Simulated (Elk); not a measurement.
# RbCl (Pm-3m): optical spectra by all-electron TDDFT kernels and BSE

Wanted: ε₂ and ε(0) of RbCl (Pm-3m) at five levels, with cost.

Method: LDA with a scissors shift, linear response and BSE, all-electron APW+lo, in Elk 11.2.3 (patched build).

**1. The starting structure**

It takes space group Pm-3m (No. 221, cubic). The conventional cell has a = 3.936 Å, b = 3.936 Å, c = 3.936 Å, α = 90.00°, β = 90.00°, γ = 90.00°. Rb has 8 Cl at 3.41 Å nearest. Cl has 8 Rb at 3.41 Å nearest. Farther neighbours and most contacts between anions are not listed.

Structure file:

```cif
data_structure
_symmetry_space_group_name_H-M 'Pm-3m'
_symmetry_Int_Tables_number 221
_cell_length_a 3.9360
_cell_length_b 3.9360
_cell_length_c 3.9360
_cell_angle_alpha 90.000
_cell_angle_beta 90.000
_cell_angle_gamma 90.000
_cell_volume 60.98
loop_
_atom_site_label
_atom_site_type_symbol
_atom_site_symmetry_multiplicity
_atom_site_Wyckoff_symbol
_atom_site_fract_x
_atom_site_fract_y
_atom_site_fract_z
_atom_site_occupancy
Rb1 Rb 1 a 0.00000 0.00000 0.00000 1
Cl1 Cl 1 b 0.50000 0.50000 0.50000 1
```

The cell and positions are those that the Materials Project relaxed with its own functionals (PBE, PBE+U or r2SCAN), kept fixed. This is not the form that RbCl usually takes at ambient conditions.

**2. Ground state**

elk.in

```
tasks
  0

xctype
  3

rgkmax
  7.0

gmaxvr
  14.0

lmaxo
  7

lorbcnd
  .true.

tshift
  .false.

ngridk
  6 6 6

swidth
  0.0005

maxscl
  80

sppath
  './'

avec
  7.4379062985 0.0000000000 0.0000000000
  0.0000000000 7.4379062985 0.0000000000
  0.0000000000 0.0000000000 7.4379062985

atoms
  2
  'Rb.in'
  1
  0.0000000000 0.0000000000 0.0000000000
  'Cl.in'
  1
  0.5000000000 0.5000000000 0.5000000000
```

Started as:

```
> OMP_NUM_THREADS=8 elk > log
```

Numbers of over 12 decimals in the logs are rounded to 6 here.

The log of the run:

```text
┌─────────────────────────┐
│ Elk code version 11.2.3 │
└─────────────────────────┘

All units are atomic (Hartree, Bohr, etc.)

┌─────────────────────────────────────────────────┐
│ Ground-state run starting from atomic densities │
└─────────────────────────────────────────────────┘

Lattice vectors :
   7.437906298       0.000000000       0.000000000
   0.000000000       7.437906298       0.000000000
   0.000000000       0.000000000       7.437906298

Reciprocal lattice vectors :
  0.8447518771       0.000000000       0.000000000
   0.000000000      0.8447518771       0.000000000
   0.000000000       0.000000000      0.8447518771

Unit cell volume      :    411.4832001
Brillouin zone volume :   0.6028197831

Muffin-tin inner radius fraction :   0.1000000000E-01

Nuclei treated as point charges

Species : 1 (Rb)
 parameters loaded from : Rb.in
 name : rubidium
 nuclear charge    :   -37.00000000
 electronic charge :    37.00000000
 atomic mass :    155798.2686
 muffin-tin radius :    2.600000000
 number of radial points in muffin-tin :    597
 inner part over the whole radius :   0.9947532429E-02
 number on inner part of muffin-tin    :    424
 approximate nuclear radius :   0.7999050501E-04
 number of mesh points to nuclear radius :    207
 atomic positions (lattice), magnetic fields (Cartesian) :
  1 :   0.00000000  0.00000000  0.00000000    0.00000000  0.00000000  0.00000000

Species : 2 (Cl)
 parameters loaded from : Cl.in
 name : chlorine
 nuclear charge    :   -17.00000000
 electronic charge :    17.00000000
 atomic mass :    64626.86550
 muffin-tin radius :    2.200000000
 number of radial points in muffin-tin :    397
 inner part over the whole radius :   0.9992010025E-02
 number on inner part of muffin-tin    :    278
 approximate nuclear radius :   0.6305718926E-04
 number of mesh points to nuclear radius :    127
 atomic positions (lattice), magnetic fields (Cartesian) :
  1 :   0.50000000  0.50000000  0.50000000    0.00000000  0.00000000  0.00000000

Total number of atoms per unit cell :    2
Total muffin-tin volume :    118.2244147
 ratio of muffin-tin to unit cell volume :   0.2873128592

Spin treatment :
 spin-unpolarised

Number of Bravais lattice symmetries :   48
Number of crystal symmetries         :   48
Crystal has inversion symmetry
Real symmetric eigensolver will be used

k-point grid :      6     6     6
k-point offset :    0.000000000       0.000000000       0.000000000
k-point set is reduced with full crystal symmetry group
Total number of k-points :       20

Muffin-tin radius times maximum |G+k| :    7.000000000
 using average radius
Maximum |G+k| for APW functions       :    2.916666667
Maximum (1/2)|G+k|²                   :    4.253472222
Maximum |G| for potential and density :    14.00000000
Constant for pseudocharge density :    9
 order of it for each species :   16  16
[...]
Kohn-Sham potential initialised from atomic data

┌──────────────────────────────┐
│ Self-consistent loop started │
└──────────────────────────────┘

┌─────────────────┐
│ Loop number : 1 │
└─────────────────┘

Energies :
 Fermi                       :    -0.110302
 sum of occupied eigenvalues :     -2011.6075496064
 electron kinetic            :      3523.7345019854
 core electron kinetic       :      3465.7565037450
 Coulomb                     :     -6838.0778613943
 Coulomb potential           :     -5366.5619191767
 nuclear-nuclear             :     -384.05126667822
 electron-nuclear            :     -7547.5970243141
 Hartree                     :      1093.5704295980
 Madelung                    :     -4154.7969018059
 xc potential                :     -168.78013241513
 exchange                    :     -119.51907338897
 correlation                 :     -4.717153
 electron entropic           :    -0.10858770311820E-11
 total energy                :     -3438.5795857260

Density of states at Fermi energy :   0.1999499534E-06
 (states/Hartree/unit cell)

Estimated indirect band gap :   0.2033885909
 from k-point 10 to k-point 1
Estimated direct band gap   :   0.2048444708
 at k-point 1

Charges :
 core                        :    38.00000000
 valence                     :    16.00000000
 interstitial                :    2.845142683
 muffin-tins (core leakage)
  species : 1 (Rb)
   atom 1                    :    35.32410295     (  0.9017482557E-04)
  species : 2 (Cl)
   atom 1                    :    15.83075437     (  0.7581472470E-05)
 total in muffin-tins        :    51.15485732
 total calculated charge     :    53.99989617
 total charge                :    54.00000000
 error                       :   0.1038326129E-03

[... loops left out ...]

┌──────────────────┐
│ Loop number : 15 │
└──────────────────┘

Energies :
 Fermi                       :     0.24310904761850E-01
 sum of occupied eigenvalues :     -2007.0111882412
 electron kinetic            :      3523.7428439854
 core electron kinetic       :      3465.9157673555
 Coulomb                     :     -6837.8489946717
 Coulomb potential           :     -5366.2971622573
 nuclear-nuclear             :     -384.05126667822
 electron-nuclear            :     -7547.3883722231
 Hartree                     :      1093.5906442296
 Madelung                    :     -4154.7004135430
 xc potential                :     -164.45686996927
 exchange                    :     -119.45764929620
 correlation                 :     -4.713781
 electron entropic           :    -0.10466129348534E-11
 total energy                :     -3438.2775808296

Density of states at Fermi energy :   0.1999485531E-06
 (states/Hartree/unit cell)

Estimated indirect band gap :   0.1665518933
 from k-point 10 to k-point 1
Estimated direct band gap   :   0.1699016948
 at k-point 1

Charges :
 core                        :    38.00000000
 valence                     :    16.00000000
 interstitial                :    2.989202635
 muffin-tins (core leakage)
  species : 1 (Rb)
   atom 1                    :    35.38553206     (  0.8746207695E-04)
  species : 2 (Cl)
   atom 1                    :    15.62526530     (  0.7618454728E-05)
 total in muffin-tins        :    51.01079737
 total calculated charge     :    53.99990036
 total charge                :    54.00000000
 error                       :   0.9964026296E-04

┌──────────────────────────────┐
│ Self-consistent loop stopped │
└──────────────────────────────┘

Wrote STATE.OUT
```

It took 3.6 s on 8 threads of Intel Xeon Platinum 8488C (Sapphire Rapids), shared host; peak memory 0.12 GiB.

Gap 4.53 eV, least direct gap 4.62 eV on this mesh.

**3. TB09 potential**

The TB09 potential is fitted to give wider gaps than a GGA at the cost of a density functional; the difference of the two least direct gaps sets the scissors shift.

Edit elk.in of step 2 so:

```diff
@@ -4,3 +4,3 @@
 xctype
-  3
+  100 208 12
 
@@ -28,3 +28,12 @@
 maxscl
-  80
+  35
+
+mixtype
+  3
+
+epspot
+  1.e-5
+
+epsengy
+  1.0
```

Started as:

```
> OMP_NUM_THREADS=8 elk > log
```

The log of the run:

```text
┌─────────────────────────┐
│ Elk code version 11.2.3 │
└─────────────────────────┘

All units are atomic (Hartree, Bohr, etc.)

┌─────────────────────────────────────────────────┐
│ Ground-state run starting from atomic densities │
└─────────────────────────────────────────────────┘

Lattice vectors :
   7.437906298       0.000000000       0.000000000
   0.000000000       7.437906298       0.000000000
   0.000000000       0.000000000       7.437906298

Reciprocal lattice vectors :
  0.8447518771       0.000000000       0.000000000
[...]
valence                     :    16.00000000
 interstitial                :    2.660391117
 muffin-tins (core leakage)
  species : 1 (Rb)
   atom 1                    :    35.48515672     (  0.8648173878E-04)
  species : 2 (Cl)
   atom 1                    :    15.85445216     (  0.1424630581E-04)
 total in muffin-tins        :    51.33960888
 total calculated charge     :    53.99989006
 total charge                :    54.00000000
 error                       :   0.1099424280E-03

Tran-Blaha '09 constant c :    1.361563357

┌──────────────────────────────┐
│ Self-consistent loop stopped │
└──────────────────────────────┘

Wrote STATE.OUT
[key lines of the parts left out:]
total energy                :     -3313.6125648005
```

The job ended after 20 s (8 threads; peak memory 0.19 GiB).

Gap 7.39 eV, least direct gap 7.45 eV on this mesh. The potential's own target was not met, but the gap had settled. The shift taken is 2.829 eV.

**4. Shifted mesh for spectra**

Spectra converge faster on a mesh shifted off the symmetry points, so the states are solved again there.

Edit elk.in of step 3 so:

```diff
@@ -4,3 +4,3 @@
 xctype
-  100 208 12
+  3
 
@@ -22,3 +22,3 @@
 ngridk
-  6 6 6
+  4 4 4
 
@@ -28,12 +28,9 @@
 maxscl
-  35
+  80
 
-mixtype
-  3
+vkloff
+  0.05 0.15 0.25
 
-epspot
-  1.e-5
-
-epsengy
-  1.0
+nempty
+  10
```

Started as:

```
> OMP_NUM_THREADS=8 elk > log
```

The log of the run:

```text
┌─────────────────────────┐
│ Elk code version 11.2.3 │
└─────────────────────────┘

All units are atomic (Hartree, Bohr, etc.)

┌─────────────────────────────────────────────────┐
│ Ground-state run starting from atomic densities │
└─────────────────────────────────────────────────┘

Lattice vectors :
   7.437906298       0.000000000       0.000000000
   0.000000000       7.437906298       0.000000000
   0.000000000       0.000000000       7.437906298

Reciprocal lattice vectors :
  0.8447518771       0.000000000       0.000000000
[...]
Charges :
 core                        :    38.00000000
 valence                     :    16.00000000
 interstitial                :    2.989179725
 muffin-tins (core leakage)
  species : 1 (Rb)
   atom 1                    :    35.38548863     (  0.8746130764E-04)
  species : 2 (Cl)
   atom 1                    :    15.62533164     (  0.7618666254E-05)
 total in muffin-tins        :    51.01082028
 total calculated charge     :    53.99987600
 total charge                :    54.00000000
 error                       :   0.1239995153E-03

┌──────────────────────────────┐
│ Self-consistent loop stopped │
└──────────────────────────────┘

Wrote STATE.OUT
[key lines of the parts left out:]
total energy                :     -3438.2774979487
```

Wall time 5.9 s (8 threads); peak memory 0.14 GiB; 30 s of CPU time.

Gap 4.69 eV, least direct gap 4.78 eV on this mesh.

**5. Independent particles**

The simplest spectrum: a sum over transitions, no local fields.

Edit elk.in of step 4 so:

```diff
@@ -1,3 +1,4 @@
 tasks
-  0
+  120
+  121
 
@@ -24,8 +25,2 @@
 
-swidth
-  0.0005
-
-maxscl
-  80
-
 vkloff
@@ -35,2 +30,20 @@
   10
+
+swidth
+  0.00551
+
+scissor
+  0.10398
+
+gmaxrf
+  2.5
+
+wplot
+  329 100 0
+  0.0 0.6046
+
+optcomp
+  1 1
+  2 2
+  3 3
```

Started as:

```
> OMP_NUM_THREADS=8 elk > log
```

The log of the run:

```text
┌─────────────────────────────────┐
│ Elk code version 11.2.3 started │
└─────────────────────────────────┘

┌────────────────────┐
│ Current task : 120 │
└────────────────────┘

Info(genpmat): 1 of 64 k-points
Info(genpmat): 2 of 64 k-points
[... further progress lines ...]

Info(writepmat):
 momentum matrix elements written to file PMAT.OUT

┌────────────────────┐
│ Current task : 121 │
└────────────────────┘
Info(dielectric): 1 of 64 k-points
Info(dielectric): 2 of 64 k-points
[... further progress lines ...]

Info(dielectric):
 dielectric tensor written to EPSILON_ij.OUT
 optical conductivity written to SIGMA_ij.OUT
 for components
  i = 1, j = 1
  i = 2, j = 2
  i = 3, j = 3

┌──────────────────┐
│ Elk code stopped │
└──────────────────┘
```

The job ended after 0.97 s (8 threads; peak memory 0.11 GiB).

ε(0) = 2.49, tallest peak 4.03 at 10.10 eV.

**6. RPA with local fields**

Local fields come in through the Hartree kernel.

Edit elk.in of step 5 so:

```diff
@@ -1,4 +1,3 @@
 tasks
-  120
-  121
+  320
 
@@ -38,3 +37,3 @@
 gmaxrf
-  2.5
+  1.5
 
@@ -48,2 +47,5 @@
   3 3
+
+fxctype
+  1
```

Started as:

```
> OMP_NUM_THREADS=8 elk > log
```

The log of the run:

```text
┌─────────────────────────────────┐
│ Elk code version 11.2.3 started │
└─────────────────────────────────┘

┌────────────────────┐
│ Current task : 320 │
└────────────────────┘
Info(tddftlr): 1 of 64 k-points
Info(tddftlr): 2 of 64 k-points
[... further progress lines ...]

Info(tddftlr):
 Dielectric tensor written to EPSILON_TDDFT_ij.OUT
 Inverse written to EPSINV_TDDFT_ij.OUT
 Macroscopic part written to EPSM_TDDFT_ij.OUT
 for components
  i = 1, j = 1
  i = 2, j = 2
  i = 3, j = 3

 Faraday angle parameters Δδ and Δβ written to FARADAY.OUT
 MOKE Kerr angle written to KERR_TDDFT.OUT
 Magnetic linear dichroism (MLD) spectrum written to MLD.OUT

 Note that the q-vector is zero and therefore the head of the
 tensor is a 3 × 3 matrix and the wings are 3 × ngrf matrices

┌──────────────────┐
│ Elk code stopped │
└──────────────────┘
```

It took 2.5 s on 8 threads; peak memory 0.12 GiB.

ε(0) = 2.23, tallest peak 3.00 at 10.15 eV.

**7. Bootstrap kernel**

The bootstrap kernel is long-ranged and tied to the screening, and can bind an exciton.

Edit elk.in of step 6 so:

```diff
@@ -49,3 +49,3 @@
 fxctype
-  1
+  210
```

Started as:

```
> OMP_NUM_THREADS=8 elk > log
```

The log of the run:

```text
┌─────────────────────────────────┐
│ Elk code version 11.2.3 started │
└─────────────────────────────────┘

┌────────────────────┐
│ Current task : 320 │
└────────────────────┘
Info(tddftlr): 1 of 64 k-points
Info(tddftlr): 2 of 64 k-points
[... further progress lines ...]
Info(tddftlr): done 10 bootstrap iterations
 head of matrix v⁻¹⸍² f_xc v⁻¹⸍² :   0.2879344981
  multiplied by -4π gives α :   -3.618291616
Info(tddftlr): done 20 bootstrap iterations
 head of matrix v⁻¹⸍² f_xc v⁻¹⸍² :   0.2878601400
  multiplied by -4π gives α :   -3.617357205

Info(tddftlr):
 Dielectric tensor written to EPSILON_TDDFT_ij.OUT
 Inverse written to EPSINV_TDDFT_ij.OUT
 Macroscopic part written to EPSM_TDDFT_ij.OUT
 for components
  i = 1, j = 1
  i = 2, j = 2
  i = 3, j = 3

 Faraday angle parameters Δδ and Δβ written to FARADAY.OUT
 MOKE Kerr angle written to KERR_TDDFT.OUT
 Magnetic linear dichroism (MLD) spectrum written to MLD.OUT

 Note that the q-vector is zero and therefore the head of the
 tensor is a 3 × 3 matrix and the wings are 3 × ngrf matrices

┌──────────────────┐
│ Elk code stopped │
└──────────────────┘
```

It took 3 s on 8 threads; peak memory 0.12 GiB; 16 s of CPU time.

ε(0) = 2.66, tallest peak 6.25 at 9.25 eV.

**8. Adiabatic LDA kernel**

A local kernel lacks the 1/q² term that binds excitons in a solid.

Edit elk.in of step 7 so:

```diff
@@ -49,3 +49,3 @@
 fxctype
-  210
+  3
```

Started as:

```
> OMP_NUM_THREADS=8 elk > log
```

The log of the run:

```text
┌─────────────────────────────────┐
│ Elk code version 11.2.3 started │
└─────────────────────────────────┘

┌────────────────────┐
│ Current task : 320 │
└────────────────────┘
Info(tddftlr): 1 of 64 k-points
Info(tddftlr): 2 of 64 k-points
[... further progress lines ...]

Info(tddftlr):
 Dielectric tensor written to EPSILON_TDDFT_ij.OUT
 Inverse written to EPSINV_TDDFT_ij.OUT
 Macroscopic part written to EPSM_TDDFT_ij.OUT
 for components
  i = 1, j = 1
  i = 2, j = 2
  i = 3, j = 3

 Faraday angle parameters Δδ and Δβ written to FARADAY.OUT
 MOKE Kerr angle written to KERR_TDDFT.OUT
 Magnetic linear dichroism (MLD) spectrum written to MLD.OUT

 Note that the q-vector is zero and therefore the head of the
 tensor is a 3 × 3 matrix and the wings are 3 × ngrf matrices

┌──────────────────┐
│ Elk code stopped │
└──────────────────┘
```

It took 3 s on 8 threads; peak memory 0.12 GiB; 16 s of CPU time.

ε(0) = 2.34, tallest peak 3.32 at 10.15 eV.

**9. Inverse dielectric matrix**

The static inverse dielectric matrix screens the electron-hole attraction in the next steps.

Edit elk.in of step 8 so:

```diff
@@ -1,3 +1,3 @@
 tasks
-  320
+  180
 
@@ -37,3 +37,3 @@
 gmaxrf
-  1.5
+  2.5
 
@@ -47,5 +47,2 @@
   3 3
-
-fxctype
-  3
```

Started as:

```
> OMP_NUM_THREADS=8 elk > log
```

The log of the run:

```text
┌─────────────────────────────────┐
│ Elk code version 11.2.3 started │
└─────────────────────────────────┘

┌────────────────────┐
│ Current task : 180 │
└────────────────────┘

Info(epsinv): 1 of 10 q-points
Info(epsinv): 2 of 10 q-points
[... further progress lines ...]

Info(writeepsinv):
 inverse RPA dielectric function, ϵ⁻¹(G,G',q,w), written to EPSINV.OUT

┌──────────────────┐
│ Elk code stopped │
└──────────────────┘
```

It took 29 s on 8 threads; peak memory 0.11 GiB.

**10. BSE**

Light makes an electron and a hole together. The Bethe-Salpeter equation adds their screened attraction and their exchange, in a window of bands around the gap.

Edit elk.in of step 9 so:

```diff
@@ -1,3 +1,5 @@
 tasks
-  180
+  185
+  186
+  187
 
@@ -48,2 +50,8 @@
 
+nvbse
+  3
+
+ncbse
+  3
+
 sppath
```

Started as:

```
> OMP_NUM_THREADS=8 elk > log
```

The log of the run:

```text
┌─────────────────────────────────┐
│ Elk code version 11.2.3 started │
└─────────────────────────────────┘

┌────────────────────┐
│ Current task : 185 │
└────────────────────┘

Info(writehmlbse): setting up BSE Hamiltonian matrix
Info(hmlxbse): 1 of 64 k-points
Info(hmlxbse): 2 of 64 k-points
[... further progress lines ...]

Info(writehmlbse): BSE Hamiltonian matrix written to HMLBSE.OUT

┌────────────────────┐
│ Current task : 186 │
└────────────────────┘
Info(writeevbse): diagonalising the BSE Hamiltonian matrix

Info(writeevbse):
 BSE eigenvectors and eigenvalues written to EVBSE.OUT
 BSE eigenvalues written to EIGVAL_BSE.OUT

┌────────────────────┐
│ Current task : 187 │
└────────────────────┘

Info(dielectric_bse):
 dielectric tensor written to EPSILON_BSE_ij.OUT
 for components
  i = 1, j = 1
  i = 2, j = 2
  i = 3, j = 3

┌──────────────────┐
│ Elk code stopped │
└──────────────────┘
```

It took 18 s on 8 threads; peak memory 0.15 GiB.

ε(0) = 1.90, tallest peak 4.49 at 8.45 eV; lowest state 6.439 eV.

The ε₂, BSE has structure finer than the step of the table below, so its rows give means over 0.5 eV, whole bins alone (the curve runs from 0 to 16.4 eV). Peaks (eV: height): 6.45: 4.14, 7.35: 3.73, 8.45: 4.49.

Broadening 0.15 eV; scissors 2.83 eV from TB09; shifted mesh; transition window only; mean of xx, yy and zz. Limits: finite bands, cutoff and mesh; coarse k mesh; exciton not shown settled in the k mesh. The ε₂, BSE by photon energy; means over each step:

| photon energy (eV) | ε₂, BSE |
| --- | --- |
| 0.5 | 0.00225 |
| 1.0 | 0.00463 |
| 1.5 | 0.00728 |
| 2.0 | 0.0104 |
| 2.5 | 0.0142 |
| 3.0 | 0.0192 |
| 3.5 | 0.0262 |
| 4.0 | 0.0365 |
| 4.5 | 0.0535 |
| 5.0 | 0.0860 |
| 5.5 | 0.168 |
| 6.0 | 0.611 |
| 6.5 | 2.80 |
| 7.0 | 1.91 |
| 7.5 | 3.46 |
| 8.0 | 2.57 |
| 8.5 | 3.33 |
| 9.0 | 1.53 |
| 9.5 | 1.34 |
| 10.0 | 1.55 |
| 10.5 | 1.30 |
| 11.0 | 0.673 |
| 11.5 | 0.579 |
| 12.0 | 0.267 |
| 12.5 | 0.105 |
| 13.0 | 0.0437 |
| 13.5 | 0.0291 |
| 14.0 | 0.0217 |
| 14.5 | 0.0170 |
| 15.0 | 0.0138 |
| 15.5 | 0.0114 |
| 16.0 | 0.00966 |

(Continued in part 2 of 2.)

[Paths, hosts, dates, memory and timing lines, banners, echoed tables and standing remarks are left out of the program output.]

[Logs are printed without paths, hosts, clocks, repeated set-up lines and the standing remarks that a program may print on its own settings, such as how far it seeks lower states.]

[Runs of the session that timed out or met a known fault of the program may be left out.]

[Hosts, paths, dates, database ids (printed as entryN), source tags and the programs' standing remarks are cut or masked in the printed files.]
